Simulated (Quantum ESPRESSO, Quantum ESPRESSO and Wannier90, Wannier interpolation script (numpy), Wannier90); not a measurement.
# Pt: spin Hall conductivity from Wannier functions

Aim: the intrinsic spin Hall conductivity of Pt and its change with filling.

Program: Quantum ESPRESSO and Wannier90. Level of theory: PBE, plane waves, spinors with spin–orbit coupling; Wannier interpolation. Results are calculated unless marked as measured.

## Step 1: Starting point

It takes space group Fm-3m (No. 225, cubic). Conventional cell: a = 3.922 Å, b = 3.922 Å, c = 3.922 Å, α = 90.00°, β = 90.00°, γ = 90.00°. Nearest to Pt lie 12 Pt at 2.77 Å.

The cell is taken from the Crystallography Open Database. 

## Step 2: The state with spin–orbit coupling

Without spin–orbit coupling the spin Hall conductivity of a non-magnetic crystal vanishes, so the run uses two-component states. It also sets the energy scale for the windows of the Wannier step.

scf.in reads:

```
&control
  calculation = 'scf', prefix = 'w', outdir = './tmp', pseudo_dir = './pseudo'
/
&system
  ibrav = 0, nat = 1, ntyp = 1
  ecutwfc = 71
  occupations = 'smearing', smearing = 'fd', degauss = 0.003675
  nbnd = 29
  noncolin = .true., lspinorb = .true.
/
&electrons
  conv_thr = 1e-09, mixing_beta = 0.4, mixing_mode = 'plain', electron_maxstep = 100
/
CELL_PARAMETERS angstrom
 0.00000000 1.96090000 1.96090000
 1.96090000 0.00000000 1.96090000
 1.96090000 1.96090000 0.00000000
ATOMIC_SPECIES
 Pt 1.0 Pt.upf
ATOMIC_POSITIONS crystal
 Pt 0.00000000 0.00000000 0.00000000
K_POINTS automatic
 9 9 9 0 0 0
```

Started as:

```console
OMP_NUM_THREADS=1 mpirun -n 4 pw.x -nk 4 -in scf.in > scf.out
```

What it wrote:

```text
[excerpt: banner, timings and solver notes left out]
Program PWSCF v.7.5 starts
     bravais-lattice index     =            0
     lattice parameter (alat)  =       5.2405  a.u.
     unit-cell volume          =     101.7637 (a.u.)^3
     number of atoms/cell      =            1
     number of atomic types    =            1
     number of electrons       =        18.00
     number of Kohn-Sham states=           29
     kinetic-energy cutoff     =      71.0000  Ry
     charge density cutoff     =     284.0000  Ry
     scf convergence threshold =      1.0E-09
     mixing beta               =       0.4000
     number of iterations used =            8  plain     mixing
     Exchange-correlation= PBE
                           (   1   4   3   4   0   0   0)
     Non magnetic calculation with spin-orbit
     celldm(1)=   5.240459  celldm(2)=   0.000000  celldm(3)=   0.000000
     celldm(4)=   0.000000  celldm(5)=   0.000000  celldm(6)=   0.000000
     crystal axes: (cart. coord. in units of alat)
               a(1) = (   0.000000   0.707107   0.707107 )
               a(2) = (   0.707107   0.000000   0.707107 )
               a(3) = (   0.707107   0.707107   0.000000 )
     reciprocal axes: (cart. coord. in units 2 pi/alat)
               b(1) = ( -0.707107  0.707107  0.707107 )
               b(2) = (  0.707107 -0.707107  0.707107 )
               b(3) = (  0.707107  0.707107 -0.707107 )
     PseudoPot. # 1 for Pt read from file:
     ./pseudo/Pt.upf
     Pseudo is Norm-conserving + core correction, Zval = 18.0
     Generated using ONCVPSP code by D. R. Hamann
     atomic species   valence    mass     pseudopotential
     Pt               18.00     1.00000     Pt( 1.00)
     48 Sym. Ops., with inversion, found
   Cartesian axes
     site n.     atom                  positions (alat units)
         1        Pt     tau(   1) = (   0.0000000   0.0000000   0.0000000  )
     number of k points=    35  Fermi-Dirac smearing, width (Ry)=  0.0037
                       cart. coord. in units 2pi/alat
        k(    1) = (   0.0000000   0.0000000   0.0000000), wk =   0.0013717
        k(    2) = (   0.0785674   0.0785674  -0.0785674), wk =   0.0109739
        k(    3) = (   0.1571348   0.1571348  -0.1571348), wk =   0.0109739
        k(    4) = (   0.2357023   0.2357023  -0.2357023), wk =   0.0109739
        k(    5) = (   0.3142697   0.3142697  -0.3142697), wk =   0.0109739
        k(    6) = (   0.1571348   0.0000000  -0.0000000), wk =   0.0082305
        k(    7) = (   0.2357023   0.0785674  -0.0785674), wk =   0.0329218
        k(    8) = (   0.3142697   0.1571348  -0.1571348), wk =   0.0329218
[... cut ...]
    23.4313  23.4313  28.6212  28.6212  30.4259  30.4259  35.0942  35.0942
    38.4396  38.4396  44.0236  44.0236  48.9180
          k = 0.0000-0.3143 0.4714 (  1032 PWs)   bands (ev):
   -74.7208 -74.7208 -40.0274 -40.0274 -25.1942 -25.1942 -25.0058 -25.0058
    18.2428  18.2428  18.5507  18.5507  18.8060  18.8060  21.6287  21.6287
    22.7005  22.7005  26.5283  26.5283  33.3897  33.3897  35.1050  35.1050
    39.8286  39.8286  44.7817  44.7817  46.8762
          k =-0.0786-0.5500 0.7071 (  1037 PWs)   bands (ev):
   -74.7155 -74.7155 -40.0436 -40.0436 -25.2369 -25.2369 -25.0423 -25.0423
    16.9907  16.9907  17.3681  17.3681  21.3139  21.3139  22.9728  22.9728
    24.0002  24.0002  27.0942  27.0942  32.2784  32.2784  34.6332  34.6332
    36.2151  36.2151  45.5992  45.5992  46.6253
          k =-0.0000-0.4714 0.6285 (  1022 PWs)   bands (ev):
   -74.7145 -74.7145 -40.0458 -40.0458 -25.2258 -25.2258 -25.0674 -25.0674
    17.3917  17.3917  17.9438  17.9438  20.3898  20.3898  22.2450  22.2450
    23.9578  23.9578  29.6783  29.6783  30.4554  30.4554  33.6124  33.6124
    36.5976  36.5976  45.5069  45.5069  49.4217
          k =-0.0786-0.3928 0.7071 (  1033 PWs)   bands (ev):
   -74.7150 -74.7150 -40.0448 -40.0448 -25.2109 -25.2109 -25.0773 -25.0773
    17.8753  17.8753  18.5177  18.5177  19.2476  19.2476  21.8513  21.8513
    23.9264  23.9264  29.2523  29.2523  31.9295  31.9295  33.0580  33.0580
    36.3909  36.3909  47.1984  47.1984  47.5278
     the Fermi energy is    23.6483 ev
!    total energy              =    -261.62955407 Ry
     estimated scf accuracy    <          1.2E-11 Ry
     smearing contrib. (-TS)   =      -0.00080940 Ry
     internal energy E=F+TS    =    -261.62874467 Ry
     The total energy is F=E-TS. E is the sum of the following terms:
     one-electron contribution =     -51.50078230 Ry
     hartree contribution      =      38.03059165 Ry
     xc contribution           =     -47.71736222 Ry
     ewald contribution        =    -200.44119181 Ry
     convergence has been achieved in   8 iterations
     XML data file, charge density, pseudopotentials, collected wavefunctions
     Called by init_run:
     Called by electrons:
     Called by c_bands:
     Called by *egterg:
     Called by h_psi:
                                        0.00s GPU  (     305 calls)
     General routines
     Parallel routines
=------------------------------------------------------------------------------=
   JOB DONE.
=------------------------------------------------------------------------------=
=------------------------------------------------------------------------------=
   JOB DONE.
=------------------------------------------------------------------------------=
```

It took 5.7 s on 4 MPI ranks of Intel Xeon 6975P-C (Granite Rapids), shared host.

Numbers from this step:

- Fermi energy: 23.65 eV

The run, held to time reversal, converged; its Fermi energy lies at 23.65 eV on this program's zero.

## Step 3: States along a path

A path that lies mostly off the mesh serves as the test of the interpolation.

bands.in reads:

```
&control
  calculation = 'bands', prefix = 'w', outdir = './tmp', pseudo_dir = './pseudo', verbosity = 'low'
/
&system
  ibrav = 0, nat = 1, ntyp = 1
  ecutwfc = 71
  occupations = 'smearing', smearing = 'fd', degauss = 0.003675
  nbnd = 29
  noncolin = .true., lspinorb = .true.
/
&electrons
  conv_thr = 1e-09, mixing_beta = 0.4, mixing_mode = 'plain', electron_maxstep = 100, diago_full_acc = .true.
/
CELL_PARAMETERS angstrom
 0.00000000 1.96090000 1.96090000
 1.96090000 0.00000000 1.96090000
 1.96090000 1.96090000 0.00000000
ATOMIC_SPECIES
 Pt 1.0 Pt.upf
ATOMIC_POSITIONS crystal
 Pt 0.00000000 0.00000000 0.00000000
K_POINTS crystal_b
6
 0.00000000 0.00000000 0.00000000 10
 0.50000000 0.00000000 0.50000000 10
 0.62500000 0.25000000 0.62500000 10
 0.37500000 0.37500000 0.75000000 10
 0.00000000 0.00000000 0.00000000 10
 0.50000000 0.50000000 0.50000000 10
```

Started as:

```console
OMP_NUM_THREADS=1 mpirun -n 4 pw.x -nk 4 -in bands.in > bands.out
```

What it wrote:

```text
[excerpt: banner, timings and solver notes left out]
[banner, memory and clock lines left out]
     bravais-lattice index     =            0
     lattice parameter (alat)  =       5.2405  a.u.
     unit-cell volume          =     101.7637 (a.u.)^3
     number of atoms/cell      =            1
     number of atomic types    =            1
     number of electrons       =        18.00
     number of Kohn-Sham states=           29
     kinetic-energy cutoff     =      71.0000  Ry
     charge density cutoff     =     284.0000  Ry
     Exchange-correlation= PBE
[...]
23.3482  23.3482  23.9296  23.9296  30.1120  30.1120  37.8634  37.8634
    42.0143  42.0143  43.3536  43.3536  51.2056
          k = 0.3536 0.3536 0.3536 (  1056 PWs)   bands (ev):
   -74.7256 -74.7256 -40.0146 -40.0146 -25.2410 -25.2410 -24.8869 -24.8869
    16.2213  16.2213  19.1885  19.1885  20.1902  20.1902  22.9791  22.9791
    23.3682  23.3682  24.0214  24.0214  29.5376  29.5376  37.7526  37.7526
    41.7777  41.7777  43.1145  43.1145  51.4861
     XML data file, pseudopotentials, collected wavefunctions
                                        0.00s GPU  (     396 calls)
                                        0.00s GPU  (     396 calls)
```

Elapsed: 5.2 s, on 4 MPI ranks.

## Step 4: Non-self-consistent run

This interface needs every point of a uniform mesh, without symmetry, and many empty states for the outer window.

nscf.in reads:

```
&control
  calculation = 'nscf', prefix = 'w', outdir = './tmp', pseudo_dir = './pseudo', verbosity = 'low'
/
&system
  ibrav = 0, nat = 1, ntyp = 1
  ecutwfc = 71
  occupations = 'smearing', smearing = 'fd', degauss = 0.003675
  nbnd = 46
  noncolin = .true., lspinorb = .true.
  nosym = .true., noinv = .true.
/
&electrons
  conv_thr = 1e-09, mixing_beta = 0.4, mixing_mode = 'plain', electron_maxstep = 100, diago_full_acc = .true.
/
CELL_PARAMETERS angstrom
 0.00000000 1.96090000 1.96090000
 1.96090000 0.00000000 1.96090000
 1.96090000 1.96090000 0.00000000
ATOMIC_SPECIES
 Pt 1.0 Pt.upf
ATOMIC_POSITIONS crystal
 Pt 0.00000000 0.00000000 0.00000000
K_POINTS crystal
216
 0.0000000000 0.0000000000 0.0000000000 0.00462963
 0.0000000000 0.0000000000 0.1666666667 0.00462963
 0.0000000000 0.0000000000 0.3333333333 0.00462963
 ... (the rest of the uniform mesh)
```

Started as:

```console
OMP_NUM_THREADS=1 mpirun -n 4 pw.x -nk 4 -in nscf.in > nscf.out
```

What it wrote:

```text
[excerpt: banner, timings and solver notes left out]
[banner, memory and clock lines left out]
     bravais-lattice index     =            0
     lattice parameter (alat)  =       5.2405  a.u.
     unit-cell volume          =     101.7637 (a.u.)^3
     number of atoms/cell      =            1
     number of atomic types    =            1
     number of electrons       =        18.00
     number of Kohn-Sham states=           46
     kinetic-energy cutoff     =      71.0000  Ry
     charge density cutoff     =     284.0000  Ry
[...]
Dense  grid:     8291 G-vectors     FFT dimensions: (  30,  30,  30)
     The potential is recalculated from file :
     ./tmp/w.save/charge-density
     Starting wfcs are   20 randomized atomic wfcs +   26 random wfcs
     Band Structure Calculation
     End of band structure calculation
     Number of k-points >= 100: set verbosity='high' to print the bands.
     the Fermi energy is    23.6476 ev
     (compare with:    23.6483 eV, computed in scf)
     XML data file, pseudopotentials, collected wavefunctions
                                        0.00s GPU  (    1792 calls)
                                        0.00s GPU  (    1792 calls)
```

The job ended after 34 s (4 MPI ranks).

## Step 5: Overlaps, projections and spin matrices

Overlaps between neighbouring points give spreads and the position operator; the spin matrices serve the spin current.

pw2wan.in reads:

```
&inputpp
  outdir = './tmp', prefix = 'w', seedname = 'w'
  write_mmn = .true., write_amn = .true., write_spn = .true., spn_formatted = .true.
/
```

Started as:

```console
OMP_NUM_THREADS=1 mpirun -n 4 pw2wannier90.x -in pw2wan.in > pw2wannier90.out
```

What it wrote:

```text
[excerpt: banner, timings and solver notes left out]
[banner, memory and clock lines left out]
     Reading nscf_save data
     ./tmp/w.save/
     IMPORTANT: XC functional enforced from input :
     Exchange-correlation= PBE
                           (   1   4   3   4   0   0   0)
     Any further DFT definition will be discarded
     Please, verify this is what you really want
     Reading collected, re-writing distributed wavefunctions
      Spin CASE ( non-collinear )
  Wannier mode is: standalone
  -----------------
  *** Reading nnkp
  -----------------
[...]
0.000000    0.000000    0.000000  1  1  1    1.000000
[... cut ...]
  *** Compute  A projections
  Number of local k points =      216
  AMN calculated
  ---------------
  *** Compute  M
  ---------------
  Number of local k points =      216
  MMN calculated
  ------------------
  *** Compute  Spin
  ------------------
  Number of local k points =      216
  SPIN calculated
  *** Orbital terms are not computed
  *** SHC terms are not computed
  ----------------
  *** Write bands
  ----------------
  *** Plot info is not printed
  *** Parity info is not printed
  ------------
  *** Stop pp
  ------------
     Internal routines:
     Internal routines:
```

The job ended after 11 s (4 MPI ranks).

## Step 6: Subspace and localisation

Wannier90 first disentangles the subspace, then fixes the gauge.

w.win reads:

```
num_wann = 18
num_bands = 38
exclude_bands = 1-8
dis_win_max = 64.78
dis_froz_max = 26.65
dis_num_iter = 200
dis_conv_tol = 1e-7
dis_mix_ratio = 0.8
num_iter = 200
conv_tol = 1e-6
conv_window = 4
num_print_cycles = 50
guiding_centres = true
spinors = true
spn_formatted = true
write_u_matrices = true
begin projections
f=0.000000,0.000000,0.000000:s;p;d
end projections
begin unit_cell_cart
ang
 0.00000000 1.96090000 1.96090000
 1.96090000 0.00000000 1.96090000
 1.96090000 1.96090000 0.00000000
end unit_cell_cart
begin atoms_frac
Pt 0.00000000 0.00000000 0.00000000
end atoms_frac
mp_grid = 6 6 6
begin kpoints
 0.0000000000 0.0000000000 0.0000000000
 0.0000000000 0.0000000000 0.1666666667
 0.0000000000 0.0000000000 0.3333333333
 ... (the rest of the uniform mesh)
end kpoints
```

Started as:

```console
OMP_NUM_THREADS=1 mpirun -n 4 wannier90.x w > wannier90.out
```

What it wrote:

```text
[excerpt: banners, tables of k-points and intermediate centres left out]
                                    SYSTEM
                                    ------
                              Lattice Vectors (Ang)
                    a_1     0.000000   1.960900   1.960900
                    a_2     1.960900   0.000000   1.960900
                    a_3     1.960900   1.960900   0.000000
                   Unit Cell Volume:      15.07983  (Ang^3)
                        Reciprocal-Space Vectors (Ang^-1)
                    b_1    -1.602118   1.602118   1.602118
                    b_2     1.602118  -1.602118   1.602118
                    b_3     1.602118   1.602118  -1.602118
 *----------------------------------------------------------------------------*
 |   Site       Fractional Coordinate          Cartesian Coordinate (Ang)     |
 +----------------------------------------------------------------------------+
 | pt   1   0.00000   0.00000   0.00000   |    0.00000   0.00000   0.00000    |
 *----------------------------------------------------------------------------*
                                ------------
                                K-POINT GRID
                                ------------
             Grid size =  6 x  6 x  6      Total points =  216
 *---------------------------------- MAIN ------------------------------------*
 |  Number of Wannier Functions               :                18             |
 |  Number of Objective Wannier Functions     :                18             |
 |  Number of input Bloch states              :                38             |
 |  Output verbosity (1=low, 5=high)          :                 1             |
[... cut ...]
[... further iterations ...]
             <<<      Delta < 1.000E-07  over  3 iterations     >>>
             <<< Disentanglement convergence criteria satisfied >>>
        Final Omega_I    14.10044165 (Ang^2)
 +----------------------------------------------------------------------------+
 Writing checkpoint file w.chk... done
 *------------------------------- WANNIERISE ---------------------------------*
[... further iterations ...]
 +--------------------------------------------------------------------+<-- CONV
 Initial State
      0     0.243E+02     0.0000000000       24.2621679927       1.26  <-- CONV
      1    -0.130E+01     0.3479343788       22.9634522562       1.28  <-- CONV
             <<<     Delta < 1.000E-06  over  4 iterations     >>>
             <<< Wannierisation convergence criteria satisfied >>>
 Final State
  WF centre and spread    1  ( -0.000000, -0.000000, -0.000000 )     1.57288068
  WF centre and spread    2  ( -0.000000,  0.000000,  0.000000 )     1.57288068
  WF centre and spread    3  ( -0.000000, -0.000000,  0.000000 )     1.94939297
  WF centre and spread    4  ( -0.000000,  0.000000, -0.000000 )     1.94939297
  WF centre and spread    5  (  0.000000, -0.000000, -0.000000 )     1.94945400
  WF centre and spread    6  (  0.000000, -0.000000, -0.000000 )     1.94945400
  WF centre and spread    7  (  0.000000,  0.000000, -0.000000 )     1.94945400
  WF centre and spread    8  (  0.000000, -0.000000, -0.000000 )     1.94945400
  WF centre and spread    9  ( -0.000000, -0.000000, -0.000000 )     0.82028352
  WF centre and spread   10  ( -0.000000,  0.000000,  0.000000 )     0.82028352
  WF centre and spread   11  ( -0.000000, -0.000000,  0.000000 )     0.79707320
  WF centre and spread   12  (  0.000000,  0.000000,  0.000000 )     0.79707320
  WF centre and spread   13  (  0.000000, -0.000000,  0.000000 )     0.79707320
  WF centre and spread   14  (  0.000000, -0.000000, -0.000000 )     0.79707320
  WF centre and spread   15  ( -0.000000, -0.000000, -0.000000 )     0.82028376
  WF centre and spread   16  ( -0.000000,  0.000000, -0.000000 )     0.82028376
  WF centre and spread   17  ( -0.000000,  0.000000,  0.000000 )     0.79707287
  WF centre and spread   18  (  0.000000,  0.000000,  0.000000 )     0.79707287
  Sum of centres and spreads (  0.000000, -0.000000, -0.000000 )    22.90593639
         Spreads (Ang^2)       Omega I      =    14.100441649
        ================       Omega D      =     0.000645338
                               Omega OD     =     8.804849402
    Final Spread (Ang^2)       Omega Total  =    22.905936389
 Writing checkpoint file w.chk... done
 *---------------------------------------------------------------------------*
 |                               PLOTTING                                    |
 *---------------------------------------------------------------------------*
 *===========================================================================*
 *===========================================================================*
 All done: wannier90 exiting
```

This step gave:

```yaml
gauge_invariant_spread: 14.10 Å²
diagonal_spread: 6.45e-4 Å²
off_diagonal_spread: 8.805 Å²
total_spread: 22.91 Å²
```

(Part 1 of 2 ends here.)

[Logs and program files are shortened in this print: banners, set-up blocks, solver, clock and traceback lines can be left out without a mark of their own.]

[Logs are printed without paths, hosts, clocks, repeated set-up lines and the standing remarks that a program may print on its own settings, such as how far it seeks lower states.]

[Hosts, paths, dates, database ids (printed as entryN), source tags and the programs' standing remarks are cut or masked in the printed files.]

[Where a cell is said to come from a database of computed structures, the database is the Materials Project.]

[Lattice constants of own cells that a recipe calls measured were typed without a cited source.]
